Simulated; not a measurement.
# Charge state +3 of B_i (6-fold void) in BP (F-43m)

How does the lattice of BP (F-43m) respond to B_i (6-fold void) at charge +3, and which states lie at the filling edge? The model is a cell of 54 host atoms with 1 B put in.

Main program and level: unnamed code; plane-wave PAW DFT, r2SCAN; relaxation and single points of a defect supercell at fixed charge in a uniform background.

### Step 1. Set-up

The cell holds 55 atoms: 28 B and 27 P. Its edges and angles: a = 9.623 Å, b = 9.623 Å, c = 9.623 Å, α = 60.0°, β = 60.0°, γ = 60.0°. It derives from BP (space group F-43m). Nearest the centre at fractional (0.792, 0.125, 0.292): B55 at 0.00 Å, P38 at 1.88 Å, B3 at 1.88 Å, B45 at 1.88 Å, P50 at 1.88 Å, P20 at 1.88 Å, B39 at 1.88 Å, P52 at 2.95 Å. The cell carries charge +3.

Structure file:

```xyz
55
Lattice="0.0000 6.8048 6.8048 6.8048 0.0000 6.8048 6.8048 6.8048 0.0000" Properties=species:S:1:pos:R:3 pbc="T T T"
B     0.0000    0.0000    0.0000
P     3.4024    3.4024    3.4024
B     2.2683    2.2683    0.0000
P     5.6707    5.6707    3.4024
B     4.5365    4.5365    0.0000
P     7.9389    7.9389    3.4024
B     2.2683    0.0000    2.2683
P     5.6707    3.4024    5.6707
B     4.5365    2.2683    2.2683
P     7.9389    5.6707    5.6707
B     6.8048    4.5365    2.2683
P    10.2072    7.9389    5.6707
B     4.5365    0.0000    4.5365
P     7.9389    3.4024    7.9389
B     6.8048    2.2683    4.5365
P    10.2072    5.6707    7.9389
B     9.0731    4.5365    4.5365
P    12.4755    7.9389    7.9389
B     0.0000    2.2683    2.2683
P     3.4024    5.6707    5.6707
B     2.2683    4.5365    2.2683
P     5.6707    7.9389    5.6707
B     4.5365    6.8048    2.2683
P     7.9389   10.2072    5.6707
B     2.2683    2.2683    4.5365
P     5.6707    5.6707    7.9389
B     4.5365    4.5365    4.5365
P     7.9389    7.9389    7.9389
B     6.8048    6.8048    4.5365
P    10.2072   10.2072    7.9389
B     4.5365    2.2683    6.8048
P     7.9389    5.6707   10.2072
B     6.8048    4.5365    6.8048
P    10.2072    7.9389   10.2072
B     9.0731    6.8048    6.8048
P    12.4755   10.2072   10.2072
B     0.0000    4.5365    4.5365
P     3.4024    7.9389    7.9389
B     2.2683    6.8048    4.5365
P     5.6707   10.2072    7.9389
B     4.5365    9.0731    4.5365
P     7.9389   12.4755    7.9389
B     2.2683    4.5365    6.8048
P     5.6707    7.9389   10.2072
B     4.5365    6.8048    6.8048
P     7.9389   10.2072   10.2072
B     6.8048    9.0731    6.8048
P    10.2072   12.4755   10.2072
B     4.5365    4.5365    9.0731
P     7.9389    7.9389   12.4755
B     6.8048    6.8048    9.0731
P    10.2072   10.2072   12.4755
B     9.0731    9.0731    9.0731
P    12.4755   12.4755   12.4755
B     2.8353    7.3719    6.2377
```

Screening for the image-charge correction: ε∞ = 9.31, ε0 = 9.42, computed on the host (DFPT, PBEsol, on the r2SCAN cell), and a cell off the functional's own equilibrium shifts the ionic part.

The cell's shortest repeat is 9.6 Å.

### Step 2. Relaxation, r2SCAN

Random displacements of about 0.05 Å break the site symmetry at the start, so that the relaxation can reach a distorted minimum if there is one. Forces are taken on a 2×2×2 shifted mesh. The cell holds 3 electrons fewer than the neutral one, with a uniform background that keeps it neutral on the whole.

File qp3.relax/input.yaml:

```yaml
crystal:
  lattice:
    - [0.0, 2.26826757, 2.26826757]
    - [2.26826757, 0.0, 2.26826757]
    - [2.26826757, 2.26826757, 0.0]
  atoms:
    - { symbol: B, position: [0.0, 0.0, 0.0] }
    - { symbol: P, position: [0.75, 0.75, 0.75] }
  supercell: [3, 3, 3]
  defects:
    - { interstitial: { symbol: B, position: [0.791667, 0.125, 0.291667] } }
total_charge: 3
basis:
  ecutwfc: 500
  xc_grid: 2
hamiltonian:
  xc: r2scan
kpoints:
  mp_grid: { grid: [2, 2, 2], shift: [0.5, 0.5, 0.5] }
scf:
  occupations: { method: fixed }
  max_iter: 100
output:
  forces: true
  charged_corrections: { epsilon: 9.31, static_epsilon: 9.42 }
relax:
  f_tol: 0.02
  max_steps: 80
  random_displacement: { amplitude: 0.05, seed: 1399 }
checkpoint:
  write: "../qp3.relax.run"
  compress: false
  write_wavefunctions: true
  write_every: 100000
```

Run with:

```bash
> dft run input.yaml --threads 4 --pin off --max-ram 7536MiB --backend cpu --events-out ev --progress --plain --runs-dir out
```

Numbers of over 12 decimals in the logs are rounded to 6 here.

Log:

```text
[... repeated set-up lines and file paths are left out, and long positions are rounded to six places ...]
Engine: dft, aarch64-unknown-linux-gnu
Pseudopotentials: kind: paw
Pseudopotential: B, paw, valence charge 3, recommended cutoff 500 eV (meta_gga), B.paw
Pseudopotential: P, paw, valence charge 5, recommended cutoff 500 eV (meta_gga), P.paw
Functional definition: r2SCAN
  parameter k0 = 0.174
  parameter k1 = 0.065
  parameter a1 = 4.9479
  exchange = r2scan_x(k0 = k0, k1 = k1, a1 = a1)
  correlation = r2scan_c
Crystal: 55 atoms, lattice volume = 630.197 Å³
Basis set: ecut = 500 eV, 16049 PW (Γ), exchange–correlation on 144×144×144 points (8 copies of the dense FFT grid, shifted against one another)
Bands: 163, of which v1, the nominal top of the filled ones, is band 108 counted from 1 (107 counted from 0)
Symmetry: 1 space group operations
k-points: 4 of 8 (time reversal used)
Non-local potential: B, projectors of the file, l = 0: 2, l = 1: 2, l = 2: 1
Non-local potential: P, projectors of the file, l = 0: 2, l = 1: 2, l = 2: 2
PAW form: soft (Blöchl's): semilocal exchange-correlation on the pseudo side does not see the compensation charge
PAW frozen core: B, regenerated for the run's functional (the file was generated under x = pbe(κ = 0.804, μ = 0.219515), c = pbe(β = 0.066725))
PAW frozen core: P, regenerated for the run's functional (the file was generated under x = pbe(κ = 0.804, μ = 0.219515), c = pbe(β = 0.066725))
PAW one-centre angular grid: B, 302 points (default); XC on 160 Gauss nodes
PAW one-centre angular grid: P, 302 points (default); XC on 160 Gauss nodes
Initial density: superposition of atomic densities (neutral atoms scaled as one to the charged cell's electrons: chi_scale 0, normalization atom), corrected by the library's trained network
Initial wavefunctions: pseudopotential atomic-orbital guess
Functional: x = r2scan, c = r2scan; τ floored in thin density (d = 2e-4 eV/Å³)
SCF iter   1: F=—  HF=-24926.942672 eV  |F-HF|=—  |Δ(HF+E_count)|=         —  Δρ=8.51e-3  dr2=1.33e0  dr2_τ=3.49e0  ethr=1.77e-3  ⟨swp⟩=6.0  Hψ=2306  notcnv=0  defer=212
preconditioner: auto → Resta (q_TF=auto, 2.282 Å⁻¹)  ε∞=4.6  [insulator: Δε(μ)=0.168 eV  Ē_g=11.431 eV  n_scr=136 (ndim 8)  ℏωp=21.7 eV  f_vac=0.000  ε∞_Penn≈4.6]
SCF iter   2: F=—  HF=-24927.619144 eV  |F-HF|=—  |Δ(HF+E_count)|=   6.76e-1  Δρ=4.38e-3  dr2=1.15e-1  dr2_τ=7.67e-3  ethr=6.15e-4  ⟨swp⟩=3.8  Hψ=1066  notcnv=0  defer=212
SCF iter   3: F=—  HF=-24927.609541 eV  |F-HF|=—  |Δ(HF+E_count)|=   9.60e-3  Δρ=2.00e-3  dr2=2.14e-2  dr2_τ=5.68e-4  ethr=5.31e-5  ⟨swp⟩=4.0  Hψ=940  notcnv=0  defer=212
SCF iter   4: F=—  HF=-24927.608391 eV  |F-HF|=—  |Δ(HF+E_count)|=   1.15e-3  Δρ=2.79e-4  dr2=4.73e-4  dr2_τ=3.75e-5  ethr=9.90e-6  ⟨swp⟩=3.0  Hψ=816  notcnv=0  defer=212
SCF iter   5: F=—  HF=-24927.608327 eV  |F-HF|=—  |Δ(HF+E_count)|=   6.36e-5  Δρ=7.93e-5  dr2=4.07e-5  dr2_τ=1.83e-6  ethr=2.19e-7  ⟨swp⟩=2.0  Hψ=1084  notcnv=0  defer=212
SCF iter   6: F=-24927.608347 eV  HF=-24927.608347 eV  |F-HF|=3.59e-7  |Δ(HF+E_count)|=   1.98e-5  Δρ=1.63e-5  dr2=2.29e-6  dr2_τ=1.55e-7  ethr=4.63e-9  ⟨swp⟩=5.0  Hψ=2052  notcnv=0
SCF 1 converged in 6 iterations: F = -24927.608347 eV  dr2 = 2.29e-6
  greatest PAW one-centre occupation: 0.776 electrons in one spin orbital (limit 2), on the P atom at site 33 (counted from 0), in its partial waves of l = 0
relax step   1: F+E_penalty+E_count = -24927.60834663 eV  Δ(F+E_penalty+E_count) = +0.000e0 eV  max|allowed force component| = 3.756e0 eV/Å  Δτ_max = 0.0000 Å  (6 SCF iters, dr2 threshold 1.00e-5 eV, accepted)
[... the SCF cycles and remarks between the steps are left out from here to the last step ...]
relax step   2: F+E_penalty+E_count = -24929.45723865 eV  Δ(F+E_penalty+E_count) = -1.849e0 eV  max|allowed force component| = 1.687e0 eV/Å  Δτ_max = 0.0896 Å  (5 SCF iters, dr2 threshold 1.00e-4 eV, accepted)
relax step   3: F+E_penalty+E_count = -24930.00777035 eV  Δ(F+E_penalty+E_count) = -5.505e-1 eV  max|allowed force component| = 6.447e-1 eV/Å  Δτ_max = 0.2000 Å  (5 SCF iters, dr2 threshold 1.00e-4 eV, accepted)
relax step   4: F+E_penalty+E_count = -24930.11080382 eV  Δ(F+E_penalty+E_count) = -1.030e-1 eV  max|allowed force component| = 3.224e-1 eV/Å  Δτ_max = 0.1434 Å  (5 SCF iters, dr2 threshold 6.07e-5 eV, accepted)
relax step   5: F+E_penalty+E_count = -24930.13307493 eV  Δ(F+E_penalty+E_count) = -2.227e-2 eV  max|allowed force component| = 1.232e-1 eV/Å  Δτ_max = 0.0771 Å  (5 SCF iters, dr2 threshold 1.52e-5 eV, accepted)
relax step   6: F+E_penalty+E_count = -24930.13924516 eV  Δ(F+E_penalty+E_count) = -6.170e-3 eV  max|allowed force component| = 2.227e-2 eV/Å  Δτ_max = 0.0106 Å  (5 SCF iters, dr2 threshold 2.22e-6 eV, accepted)
SCF iter   1: F=—  HF=-24930.139675 eV  |F-HF|=—  |Δ(HF+E_count)|=         —  Δρ=1.97e-4  dr2=2.43e-4  dr2_τ=1.11e-4  ethr=1.30e-6  ⟨swp⟩=5.0  Hψ=1305  notcnv=0  defer=212
SCF iter   2: F=—  HF=-24930.139723 eV  |F-HF|=—  |Δ(HF+E_count)|=   4.80e-5  Δρ=1.04e-4  dr2=5.48e-5  dr2_τ=5.57e-7  ethr=1.13e-7  ⟨swp⟩=2.0  Hψ=901  notcnv=0  defer=212
SCF iter   3: F=—  HF=-24930.139505 eV  |F-HF|=—  |Δ(HF+E_count)|=   2.18e-4  Δρ=2.07e-5  dr2=3.06e-6  dr2_τ=1.11e-7  ethr=2.54e-8  ⟨swp⟩=2.0  Hψ=883  notcnv=0  defer=212
SCF iter   4: F=—  HF=-24930.139505 eV  |F-HF|=—  |Δ(HF+E_count)|=   1.29e-7  Δρ=6.06e-6  dr2=4.41e-7  dr2_τ=1.81e-8  ethr=1.42e-9  ⟨swp⟩=2.2  Hψ=775  notcnv=0  defer=212
SCF iter   5: F=-24930.139505 eV  HF=-24930.139505 eV  |F-HF|=5.26e-9  |Δ(HF+E_count)|=   1.16e-9  Δρ=1.74e-6  dr2=1.73e-8  dr2_τ=6.66e-10  ethr=4.63e-11  ⟨swp⟩=5.0  Hψ=1863  notcnv=0
SCF 7 converged in 5 iterations: F = -24930.139505 eV  dr2 = 1.73e-8
relax step   7: F+E_penalty+E_count = -24930.13950469 eV  Δ(F+E_penalty+E_count) = -2.595e-4 eV  max|allowed force component| = 8.621e-3 eV/Å  Δτ_max = 0.0064 Å  (5 SCF iters, accepted)
NSCF: frozen V_eff on 4 k-points
the band table was solved once a step of the walk had ended and its energy, with any forces and stress, was formed, with the checks that follow a solve (3839 applications of the Hamiltonian). They found nothing against the state; [...]
iter 1 solved again at ethr=8.01e-12 eV; its pass at ethr=3.10e-3 eV (dr2=1.73e-8 eV) is discarded
SCF iter   1: F=—  HF=-24930.139505 eV  |F-HF|=—  |Δ(HF+E_count)|=         —  Δρ=1.74e-6  dr2=1.73e-8  dr2_τ=6.67e-10  ethr=8.01e-12  ⟨swp⟩=1.0  Hψ=1820  notcnv=0
SCF iter   2: F=-24930.139505 eV  HF=-24930.139505 eV  |F-HF|=3.29e-9  |Δ(HF+E_count)|=   4.66e-9  Δρ=1.08e-6  dr2=6.24e-9  dr2_τ=1.42e-10  ethr=8.01e-12  ⟨swp⟩=3.0  Hψ=1149  notcnv=0
SCF 8 converged in 2 iterations: F = -24930.139505 eV  dr2 = 6.24e-9
NSCF: frozen V_eff on 4 k-points
the band table was solved once a step of the walk had ended and its energy, with any forces and stress, was formed, with the checks that follow a solve (2403 applications of the Hamiltonian). They found nothing against the state; [...]
SCF converged after 2 iterations
Free energy (F): -24930.139505 eV
Harris-Foulkes:  -24930.139505 eV  (|F-HF|=3.29e-9)
Internal energy: -24930.139505 eV  (E = F + TS)
E sigma→0 (E₀):  -24930.139505 eV
Fermi energy:    9.133116 eV
--- Per-component energies (eV) ---
  E_band       = 526.521245
  E_kinetic    = 3277.011416
  E_local      = -1800.931141  (includes V_loc(G=0)·N_el)
  E_nonlocal   = 1193.625154
  E_hartree    = 462.970380
  E_xc         = -2458.140246
  E_vxc        = -2914.802756  (∫ρ·V_xc dr)
  E_paw        = -17784.839524  (= ΣΔE_a)
  E_vpaw       = -287.443099  (= ΣTr[D̂ρ^β])
  E_aug_tail   = -0.000027  (compensation charges beyond the density's cutoff)
  E_vtau       = 133.120915  (kinetic-family band-sum trace: ∫τ·v_τ [+ j·A + Jᵃ·Aᵃ] dr)
  E_ewald      = -7816.866400
  E_core_change = -2.969116  (= ΣΔE_core)
  E_smearing   = -0.000000  (= −TS)
  E_closure    = 0.000000  (closes the sum)
  E_deformation_potential = 49.420456  (in the stress; not in F)
  Σ components = -24930.139505   (vs F -24930.139505, Δ=0.00e0)
--- Forces (eV/Å), atoms counted from 1 ---
  atom   1  B      0.00144881    -0.00124741     0.00074785
  atom   2  P      0.00366154    -0.00369525    -0.00056235
  atom   3  B     -0.00171395    -0.00361575    -0.00029837
  [... 16 atoms left out ...]
  atom  20  P     -0.00317122    -0.00039567    -0.00195039
  [... 1 atom left out ...]
  atom  22  P      0.00553595     0.00177089    -0.00075303
  [... 15 atoms left out ...]
  atom  38  P      0.00210522     0.00252045     0.00078796
  atom  39  B      0.00014106     0.00035550     0.00387007
  [... 1 atom left out ...]
  atom  41  B      0.00070311     0.00008058    -0.00004303
  [... 3 atoms left out ...]
  atom  45  B     -0.00235205     0.00090650     0.00251425
  [... 4 atoms left out ...]
  atom  50  P      0.00151847     0.00113427    -0.00341793
  [... 1 atom left out ...]
  atom  52  P      0.00286538     0.00446739    -0.00622032
  [... 2 atoms left out ...]
  atom  55  B      0.00604609    -0.00070118     0.00236927
  max |Σ_I F_I| component: 7.77e-4 eV/Å
--- Charged-cell corrections in eV (Makov–Payne, q = +3.000 e, ε = 9.420) ---
  F (periodic)     = -24930.139505  (uncorrected; the corrections below are reported, never added to it)
  E_corr1          = +2.317363  (monopole, q²α_M/2εL)
  F Makov-Payne    = -24927.822141  (F + E_corr1; no measured alignment; for a localised charge, not one spread in a band: unchecked)
  no potential alignment in this run, which stands beside a crystal: run the host's input off dft write-host-input, and read the two finished runs by dft place-levels (neither reads a slab, a wire or a sheet, whose cell leaves a vacuum)
--- Band table (eV) ---
  k-point 0: bands = ["-7.3661", "-6.1850", "-5.5471", "-5.3625", [... 155 left out ...] "15.4722", "15.7050", "15.7656", "16.4262"]
  k-point 1: bands = ["-7.2732", "-6.1787", "-5.9053", "-5.5634", [... 155 left out ...] "15.6829", "15.8106", "15.8474", "15.9201"]
  [... further k-points left out ...]
--- Relaxed structure (7 steps of the walk, 7 accepted, 0 SCFs on fresh bases) ---
  F+E_penalty+E_count = -24930.13950469 eV   max|allowed force component| = 8.621e-3 eV/Å
  atoms:
    - { symbol: B, position: [0.002997, 0.002198, -0.008150] }
    - { symbol: P, position: [0.250678, 0.250290, 0.248105] }
    - { symbol: B, position: [-0.006488, 0.002591, 0.335037] }
    [... 16 atoms left out ...]
    - { symbol: P, position: [0.576425, 0.259117, 0.238381] }
    [... 1 atom left out ...]
    - { symbol: P, position: [0.581067, 0.246006, 0.591553] }
    [... 15 atoms left out ...]
    - { symbol: P, position: [0.925796, 0.259710, 0.237949] }
    - { symbol: B, position: [0.668492, 0.002478, 0.334218] }
    [... 1 atom left out ...]
    - { symbol: B, position: [0.662853, -0.003208, 0.676618] }
    [... 3 atoms left out ...]
    - { symbol: B, position: [0.668672, 0.327324, 0.335061] }
    [... 4 atoms left out ...]
    - { symbol: P, position: [0.925186, 0.910395, 0.238309] }
    [... 1 atom left out ...]
    - { symbol: P, position: [0.912083, 0.915013, 0.591544] }
    [... 2 atoms left out ...]
    - { symbol: B, position: [0.776158, 0.109845, 0.339144] }
```

Elapsed: 2.9 min, on 4 threads of Arm Neoverse V1, shared host; peak memory 3 GiB; 11 min of CPU time.

Relaxation path:

```tsv
step	energy less that of the first step (eV)	largest force component (eV/Å)
1	0.0000	3.7564
2	-1.8489	1.6870
3	-2.3994	0.6447
4	-2.5025	0.3224
5	-2.5247	0.1232
6	-2.5309	0.0223
7	-2.5312	0.0086
```

The atoms that moved most (Å, from the sites as typed, ahead of the random displacement, the mean shift of all atoms taken out):

```tsv
atom	dx	dy	dz	length
B55	0.218	0.219	-0.208	0.372
P38	-0.018	-0.018	0.129	0.132
P50	-0.124	-0.020	0.016	0.127
P20	-0.019	-0.124	0.016	0.127
B41	0.044	0.044	-0.047	0.077
B7	-0.037	-0.037	0.046	0.069
P36	0.038	0.038	-0.042	0.068
B1	-0.043	-0.033	0.036	0.065
```

The largest force component ends at 0.0086 eV/Å, within the tolerance of 0.02 eV/Å. The energy fell by 2.53 eV, counted from the randomly displaced start.

Neighbours of B55 at the end:

```tsv
atom	distance (Å)
B3	1.800
B45	1.801
B39	1.820
P38	2.091
P50	2.098
P20	2.100
B41	2.652
P52	2.701
P22	2.703
P34	2.707
```

(Continued in part 2 of 2.)

[Logs are printed without paths, hosts, clocks, repeated set-up lines and the standing remarks that a program may print on its own settings, such as how far it seeks lower states.]

[Hosts, paths, dates, database ids (printed as entryN), source tags and the programs' standing remarks are cut or masked in the printed files.]

[A defect's name tells the site on which it was built; relaxed atoms can leave that site.]

[For some hosts the program warned that the k-mesh of the response run may be too coarse for force constants and the static dielectric constant; such warnings are not shown here.]
